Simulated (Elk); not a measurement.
# Magnetic state of BaMn2As2 from several starts

Wanted: the moments of BaMn2As2 and the energy of each order that was tried.

Main program and level: Elk 11.2.3 (patched build); PBE; all-electron APW+lo, Dirac cores, scalar-relativistic bands.

The experiments to compare with:

“Pressure Induced Metallization of BaMn2As2” (2011, arxiv:1110.4969) quotes from earlier work for BaMn2As2, tetragonal ThCr2Si2-type (bulk crystal): moment (local ordered moment per Mn) about 3.88 μB [literature value quoted in the introduction, from another sample].

## Step 1: The starting structure

It takes space group I4/mmm (No. 139, tetragonal). Conventional cell: a = 4.264 Å, b = 4.264 Å, c = 13.381 Å, α = 90.00°, β = 90.00°, γ = 90.00°. Ba has 8 As at 3.54 Å nearest. Nearest to Mn lie 4 As at 2.61 Å. Nearest to As lie 4 Mn at 2.61 Å and 4 Ba at 3.54 Å. Farther neighbours are not listed.

Structure file:

```cif
data_structure
_symmetry_space_group_name_H-M 'I4/mmm'
_symmetry_Int_Tables_number 139
_cell_length_a 4.2637
_cell_length_b 4.2637
_cell_length_c 13.3810
_cell_angle_alpha 90.000
_cell_angle_beta 90.000
_cell_angle_gamma 90.000
_cell_volume 243.25
loop_
_atom_site_label
_atom_site_type_symbol
_atom_site_symmetry_multiplicity
_atom_site_Wyckoff_symbol
_atom_site_fract_x
_atom_site_fract_y
_atom_site_fract_z
_atom_site_occupancy
Ba1 Ba 2 a 0.00000 0.00000 0.00000 1
Mn1 Mn 4 d 0.00000 0.50000 0.25000 1
As1 As 4 e 0.50000 0.50000 0.13808 1
```

The cell comes from a database of computed structures and need not be the stable phase.

## Step 2: Run 1 (ferro ++)

The parallel start comes first: it fits the smallest cell, keeps the most symmetry and shows whether parallel moments form.

The last three numbers of an atom's line are a seed field in its sphere. It points against the wanted moment and shrinks by the factor reducebf each loop.

elk.in

```
tasks
  0

xctype
  20

rgkmax
  7.0

nempty
  8

swidth
  0.001837

reducebf
  0.5

epsengy
  1e-05

maxscl
  100

lmaxi
  3

spinpol
  .true.

sppath
  './'

avec
  -4.02859327759 4.02859327759 12.64318528189
  4.02859327759 -4.02859327759 12.64318528189
  4.02859327759 4.02859327759 -12.64318528189

atoms
  3
  'Ba.in'
  1
  0.0000000000 0.0000000000 0.0000000000   0.000000 0.000000 0.000000
  'Mn.in'
  2
  0.7500000000 0.2500000000 0.5000000000   0.000000 0.000000 -0.175000
  0.2500000000 0.7500000000 0.5000000000   0.000000 0.000000 -0.175000
  'As.in'
  2
  0.6380767200 0.6380767200 0.0000000000   0.000000 0.000000 0.000000
  0.3619232800 0.3619232800 0.0000000000   0.000000 0.000000 0.000000

ngridk
  12 12 12
```

On the command line:

```bash
$ OMP_NUM_THREADS=4 elk
```

Numbers of over 12 decimals in the logs are rounded to 6 here.

The log of the run:

```text
Warning(init1): few empty states an atom for a second variation :    8.000000000
 they are its basis, with spin, DFT+U, afieldc (12 by default), in Hartree-Fock and RDMFT; 30 and more for pressures
Warning(gndstate): core states of species 3 leak from the muffin-tin :   0.1423427754E-03

--- INFO.OUT ---
┌─────────────────────────┐
│ Elk code version 11.2.3 │
└─────────────────────────┘

All units are atomic (Hartree, Bohr, etc.)

┌─────────────────────────────────────────────────┐
│ Ground-state run starting from atomic densities │
└─────────────────────────────────────────────────┘

Lattice vectors :
  -4.028593278       4.028593278       12.64318528
   4.028593278      -4.028593278       12.64318528
   4.028593278       4.028593278      -12.64318528

Reciprocal lattice vectors :
 -0.5376316069E-17  0.7798237343      0.2484811053
  0.7798237343     -0.5376316069E-17  0.2484811053
  0.7798237343      0.7798237343     -0.3826737897E-18

Unit cell volume      :    820.7735285
Brillouin zone volume :   0.3022151724

Muffin-tin inner radius fraction :   0.1000000000E-01

Nuclei treated as point charges

Species : 1 (Ba)
 parameters loaded from : Ba.in
 name : barium
 nuclear charge    :   -56.00000000
 electronic charge :    56.00000000
 atomic mass :    250331.8071
 muffin-tin radius :    2.800000000
 number of radial points in muffin-tin :   1393
 inner part over the whole radius :   0.9950032293E-02
 number on inner part of muffin-tin    :    996
 approximate nuclear radius :   0.9171481901E-04
 number of mesh points to nuclear radius :    504
 atomic positions (lattice), magnetic fields (Cartesian) :
  1 :   0.00000000  0.00000000  0.00000000    0.00000000  0.00000000  0.00000000

Species : 2 (Mn)
 parameters loaded from : Mn.in
 name : manganese
 nuclear charge    :   -25.00000000
 electronic charge :    25.00000000
 atomic mass :    100145.9370
 muffin-tin radius :    2.400000000
 number of radial points in muffin-tin :    993
 inner part over the whole radius :   0.9953723401E-02
 number on inner part of muffin-tin    :    700
 approximate nuclear radius :   0.7074591925E-04
 number of mesh points to nuclear radius :    330
 atomic positions (lattice), magnetic fields (Cartesian) :
  1 :  -0.25000000  0.25000000  0.50000000    0.00000000  0.00000000 -0.17500000
  2 :   0.25000000 -0.25000000  0.50000000    0.00000000  0.00000000 -0.17500000

Species : 3 (As)
 parameters loaded from : As.in
 name : arsenic
 nuclear charge    :   -33.00000000
 electronic charge :    33.00000000
 atomic mass :    136573.7220
 muffin-tin radius :    2.400000000
 number of radial points in muffin-tin :    993
 inner part over the whole radius :   0.9862024899E-02
 number on inner part of muffin-tin    :    702
 approximate nuclear radius :   0.7712558785E-04
 number of mesh points to nuclear radius :    341
 atomic positions (lattice), magnetic fields (Cartesian) :
  1 :  -0.36192328 -0.36192328  0.00000000    0.00000000  0.00000000  0.00000000
  2 :   0.36192328  0.36192328  0.00000000    0.00000000  0.00000000  0.00000000

Total number of atoms per unit cell :    5
Total muffin-tin volume :    323.5756657
 ratio of muffin-tin to unit cell volume :   0.3942325800

Spin treatment :
 spin-polarised
 global magnetic field (Cartesian) :    0.000000000       0.000000000       0.000000000
 collinear magnetisation in z-direction

Number of Bravais lattice symmetries :   16
Number of crystal symmetries         :   16
Crystal has inversion symmetry
Real symmetric eigensolver will be used

k-point grid :     12    12    12
k-point offset :    0.000000000       0.000000000       0.000000000
k-point set is reduced with full crystal symmetry group
Total number of k-points :      163

Muffin-tin radius times maximum |G+k| :    7.000000000
 using average radius
Maximum |G+k| for APW functions       :    2.822580645
Maximum (1/2)|G+k|²                   :    3.983480749
Maximum |G| for potential and density :    12.00000000
Constant for pseudocharge density :    8
 order of it for each species :   15  15  15
 order of it for pair densities of each species (exact exchange by exxq0 0: 15) :   12   9   9
Radial integration step length :    1

G-vector grid sizes :     54    54    54
Number of G-vectors :    24021

Maximum angular momentum used for
 APW functions            :    8
 outer part of muffin-tin :    6
 inner part of muffin-tin :    3

Total nuclear charge    :   -172.0000000
Total core charge       :    92.00000000
Total valence charge    :    80.00000000
Total excess charge     :    0.000000000
Total electronic charge :    172.0000000

Effective Wigner radius, rₛ :    1.044404566

Number of empty states         :     40
Total number of valence states :    162
Total number of core states    :     92

Third-order local-orbitals added for an l without core states : T
Total number of local-orbitals :    104

Exchange-correlation functional :     20     0     0
 Perdew-Burke-Ernzerhof, Phys. Rev. Lett. 77, 3865 (1996)
 gradient requirement :    1
 generalised gradient approximation (GGA)

Smearing type :    3
 Fermi-Dirac
Smearing width :   0.1837000000E-02
Effective electronic temperature (K) :    580.0787206

Mixing type :    3
 Broyden mixing, J. Phys. A: Math. Gen. 17, L317 (1984)

Kohn-Sham potential initialised from atomic data

┌──────────────────────────────┐
│ Self-consistent loop started │
└──────────────────────────────┘

┌─────────────────┐
│ Loop number : 1 │
└─────────────────┘

Energies :
 Fermi                       :     0.97736093603039E-01
 sum of occupied eigenvalues :     -8987.6075012621
 electron kinetic            :      15659.551283575
 core electron kinetic       :      14792.582667744
 Coulomb                     :     -30168.498981682
 Coulomb potential           :     -24011.785566929
 nuclear-nuclear             :     -1626.0577025561
 electron-nuclear            :     -33106.582635650
 Hartree                     :      4564.1413565247
 Madelung                    :     -18162.606198217
 xc potential                :     -635.11065442933
 xc effective B-field        :    -0.297717
 external B-field            :      0.000000
 exchange                    :     -462.52375127051
 correlation                 :     -8.545031
 electron entropic           :    -0.17461064715927E-02
 total energy                :     -14980.018226195
 (external B-field energy excluded from total)

Density of states at Fermi energy :    159.0711806
 (states/Hartree/unit cell)

Estimated indirect band gap :   0.6106119610E-04
 from k-point 52 to k-point 60
Estimated direct band gap   :   0.8702883435E-03
 at k-point 29

Charges :
 core                        :    92.00000000
[...]
atom 2                    :    2.832864601
  species : 3 (As)
   atom 1                    :  -0.7683269275E-01
   atom 2                    :  -0.7683269275E-01
 total in muffin-tins        :    5.513906193
 total moment                :    5.689430463

┌─────────────────┐
│ Loop number : 2 │
└─────────────────┘

Energies :
 Fermi                       :     0.100192
 sum of occupied eigenvalues :     -8987.4039752826
 electron kinetic            :      15660.785604174
 core electron kinetic       :      14792.808030615
 Coulomb                     :     -30168.204988957
 Coulomb potential           :     -24012.178104129
 nuclear-nuclear             :     -1626.0577025561
 electron-nuclear            :     -33105.589547966
 Hartree                     :      4563.4422615643
 Madelung                    :     -18162.115936893
 xc potential                :     -635.73957605930
 xc effective B-field        :    -0.301331
 external B-field            :      0.000000
 exchange                    :     -462.48006019708
 correlation                 :     -8.544403
 electron entropic           :    -0.17465980312394E-02
 total energy                :     -14978.445594623
 (external B-field energy excluded from total)

Density of states at Fermi energy :    159.0655999
 (states/Hartree/unit cell)

Estimated indirect band gap :   0.7136608711E-04
 from k-point 163 to k-point 56
Estimated direct band gap   :   0.3743368353E-03
 at k-point 163

Charges :
 core                        :    92.00000000
 valence                     :    80.00000000
 interstitial                :    7.764870305
 muffin-tins (core leakage)
  species : 1 (Ba)
   atom 1                    :    53.50527742     (  0.5090178185E-05)
  species : 2 (Mn)
   atom 1                    :    23.99467927     ( -0.2246773292E-06)
   atom 2                    :    23.99467927     ( -0.2246773292E-06)
  species : 3 (As)
   atom 1                    :    31.37024686     (  0.1446190257E-03)
   atom 2                    :    31.37024686     (  0.1446190257E-03)
 total in muffin-tins        :    164.2351297
 total calculated charge     :    171.9994839
 total charge                :    172.0000000
 error                       :   0.5160681656E-03

Moments :
 interstitial                :   0.1864463512
 muffin-tins
  species : 1 (Ba)
   atom 1                    :   0.2512551480E-02
  species : 2 (Mn)
   atom 1                    :    2.849318051
   atom 2                    :    2.849318051
  species : 3 (As)
   atom 1                    :  -0.7517787051E-01
   atom 2                    :  -0.7517787051E-01
 total in muffin-tins        :    5.550792913
 total moment                :    5.737239264

RMS change in Kohn-Sham potential (target) :    3.665012182     (  0.1000000000E-05)
Absolute change in total energy (target)   :    1.572631572     (  0.1000000000E-04)

[... loops 3 to 23 left out ...]

┌──────────────────┐
│ Loop number : 24 │
└──────────────────┘

Energies :
 Fermi                       :     0.229847
 sum of occupied eigenvalues :     -8969.3162597224
 electron kinetic            :      15658.015160589
 core electron kinetic       :      14791.973759180
 Coulomb                     :     -30166.159464855
 Coulomb potential           :     -24014.207131117
 nuclear-nuclear             :     -1626.0577025561
 electron-nuclear            :     -33099.181777001
 Hartree                     :      4559.0800147025
 Madelung                    :     -18159.055899296
 xc potential                :     -612.62525028175
 xc effective B-field        :    -0.499039
 external B-field            :      0.000000
 exchange                    :     -462.26833937628
 correlation                 :     -8.528812
 electron entropic           :    -0.13806330591301E-02
 total energy                :     -14978.942836559
 (external B-field energy excluded from total)

Density of states at Fermi energy :    124.1482046
 (states/Hartree/unit cell)

Estimated indirect band gap :   0.1542031202E-03
 from k-point 114 to k-point 79
Estimated direct band gap   :   0.2230094856E-02
 at k-point 47

Charges :
 core                        :    92.00000000
 valence                     :    80.00000000
 interstitial                :    8.030809539
 muffin-tins (core leakage)
  species : 1 (Ba)
   atom 1                    :    53.65998579     (  0.5035801010E-05)
  species : 2 (Mn)
   atom 1                    :    23.63965964     ( -0.2246773612E-06)
   atom 2                    :    23.63965964     ( -0.2246773612E-06)
  species : 3 (As)
   atom 1                    :    31.51494270     (  0.1423427764E-03)
   atom 2                    :    31.51494270     (  0.1423427764E-03)
 total in muffin-tins        :    163.9691905
 total calculated charge     :    171.9994986
 total charge                :    172.0000000
 error                       :   0.5013651663E-03

Moments :
 interstitial                :   0.5781665220
 muffin-tins
  species : 1 (Ba)
   atom 1                    :   0.4022518975E-01
  species : 2 (Mn)
   atom 1                    :    3.659559608
   atom 2                    :    3.659559608
  species : 3 (As)
   atom 1                    :  -0.7179427555E-01
   atom 2                    :  -0.7179427555E-01
 total in muffin-tins        :    7.215755855
 total moment                :    7.793922377

RMS change in Kohn-Sham potential (target) :   0.3580085473E-07 (  0.1000000000E-05)
Absolute change in total energy (target)   :   0.4545438060E-05 (  0.1000000000E-04)

Convergence targets achieved

┌──────────────────┐
│ Loop number : 25 │
└──────────────────┘

Energies :
 Fermi                       :     0.229847
 sum of occupied eigenvalues :     -8969.3162594667
 electron kinetic            :      15658.015159490
 core electron kinetic       :      14791.973758755
 Coulomb                     :     -30166.159463941
 Coulomb potential           :     -24014.207131831
 nuclear-nuclear             :     -1626.0577025561
 electron-nuclear            :     -33099.181774510
 Hartree                     :      4559.0800131255
 Madelung                    :     -18159.055898025
 xc potential                :     -612.62524828374
 xc effective B-field        :    -0.499039
 external B-field            :      0.000000
 exchange                    :     -462.26833921499
 correlation                 :     -8.528812
 electron entropic           :    -0.13806335347610E-02
 total energy                :     -14978.942836588
 (external B-field energy excluded from total)

Density of states at Fermi energy :    124.1482410
 (states/Hartree/unit cell)

Estimated indirect band gap :   0.1542125025E-03
 from k-point 114 to k-point 79
Estimated direct band gap   :   0.2230077651E-02
 at k-point 47

Charges :
 core                        :    92.00000000
 valence                     :    80.00000000
 interstitial                :    8.030809615
 muffin-tins (core leakage)
  species : 1 (Ba)
   atom 1                    :    53.65998581     (  0.5035800825E-05)
  species : 2 (Mn)
   atom 1                    :    23.63965958     ( -0.2246772759E-06)
   atom 2                    :    23.63965958     ( -0.2246772759E-06)
  species : 3 (As)
   atom 1                    :    31.51494271     (  0.1423427754E-03)
   atom 2                    :    31.51494271     (  0.1423427754E-03)
 total in muffin-tins        :    163.9691904
 total calculated charge     :    171.9994986
 total charge                :    172.0000000
 error                       :   0.5013651749E-03

Moments :
 interstitial                :   0.5781666576
 muffin-tins
  species : 1 (Ba)
   atom 1                    :   0.4022523591E-01
  species : 2 (Mn)
   atom 1                    :    3.659559219
   atom 2                    :    3.659559219
  species : 3 (As)
   atom 1                    :  -0.7179437277E-01
   atom 2                    :  -0.7179437277E-01
 total in muffin-tins        :    7.215754929
 total moment                :    7.793921586

┌──────────────────────────────┐
│ Self-consistent loop stopped │
└──────────────────────────────┘

Warning : core states of species 3 leak from the muffin-tin :   0.1423427754E-03

Wrote STATE.OUT
```

The job ended after 24 min (4 threads of Arm Neoverse V2, shared host; peak memory 0.79 GiB).

Spin moment in the muffin-tin sphere by atom:

```
atom  spin moment in the muffin-tin sphere (μB)
 Ba1                                       0.04
 Mn2                                       3.66
 Mn3                                       3.66
 As4                                      -0.07
 As5                                      -0.07
```

Read from the output:

- density of states at the Fermi level: 4.562 states/eV/cell
- moment between the spheres: 0.5782 μB
- magnetization: 7.794 μB
- final state: ferromagnetic

After 25 cycles the largest moment stands at 3.66 μB.

[end of part 1 of 2]

[Logs and program files are shortened in this print: banners, set-up blocks, solver, clock and traceback lines can be left out without a mark of their own.]

[Logs are printed without paths, hosts, clocks, repeated set-up lines and the standing remarks that a program may print on its own settings, such as how far it seeks lower states.]

[Hosts, paths, dates, database ids (printed as entryN), source tags and the programs' standing remarks are cut or masked in the printed files.]

[Where a cell is said to come from a database of computed structures, the database is the Materials Project.]
